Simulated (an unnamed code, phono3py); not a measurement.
Computed results, one entry a study.

```xyz
2
Lattice="0.000 2.814 2.814 2.814 0.000 2.814 2.814 2.814 0.000" Properties=species:S:1:pos:R:3 pbc="T T T" subject="Scattering channels in AlAs (F-43m), one at a time" method="DFT LDA, scalar-relativistic, plane waves, PAW; PAW set soft_1; phono3py on the unnamed code's force constants (and 1 further level or step)" program="phono3py 4.10.0 and the unnamed code" settings_of_one_run="third order supercell 3×3×3, 6×6×6 supercell, pair cutoff 4.13 Å, dipole term on, q-mesh of the transport sums 19×19×19, isotopes natural, solver RTA, delta function tetrahedron" cost="19 runs, 7.3 min in all on 8 threads of Arm Neoverse V2, shared host (the runs of this entry)" notes="The last step of the mesh series (17 to 23) moves κ at 300 K by +6.3 %, while the coarsest mesh gives 92 % of the densest value. A measured thermal conductivity near room temperature is 98 W/m/K (arXiv:1611.05714); the calculated 75.6 W/m/K differs by -23 %. Missing scattering can’t explain a value that is too low; the supercell, the cutoff, the meshes, the functional and the use of 0 K frequencies can." kappa_at_300_k_rta_natural_isotopes_mesh_19x19x19="76.6 W/m/K" kappa_at_300_k_rta_pure_mesh_19x19x19="76.6 W/m/K" kappa_at_300_k_with_coherences_mesh_19x19x19="77 W/m/K" kappa_at_300_k_no_dipole_term_mesh_19x19x19="78.7 W/m/K"
Al    0.000    0.000    0.000
As    1.407    1.407    1.407
```

[Logs are printed without paths, hosts, clocks, repeated set-up lines and the standing remarks that a program may print on its own settings, such as how far it seeks lower states.]

[Hosts, paths, dates, database ids (printed as entryN), source tags and the programs' standing remarks are cut or masked in the printed files.]

[A step with changed settings may run another functional than the one named; its input shows which.]
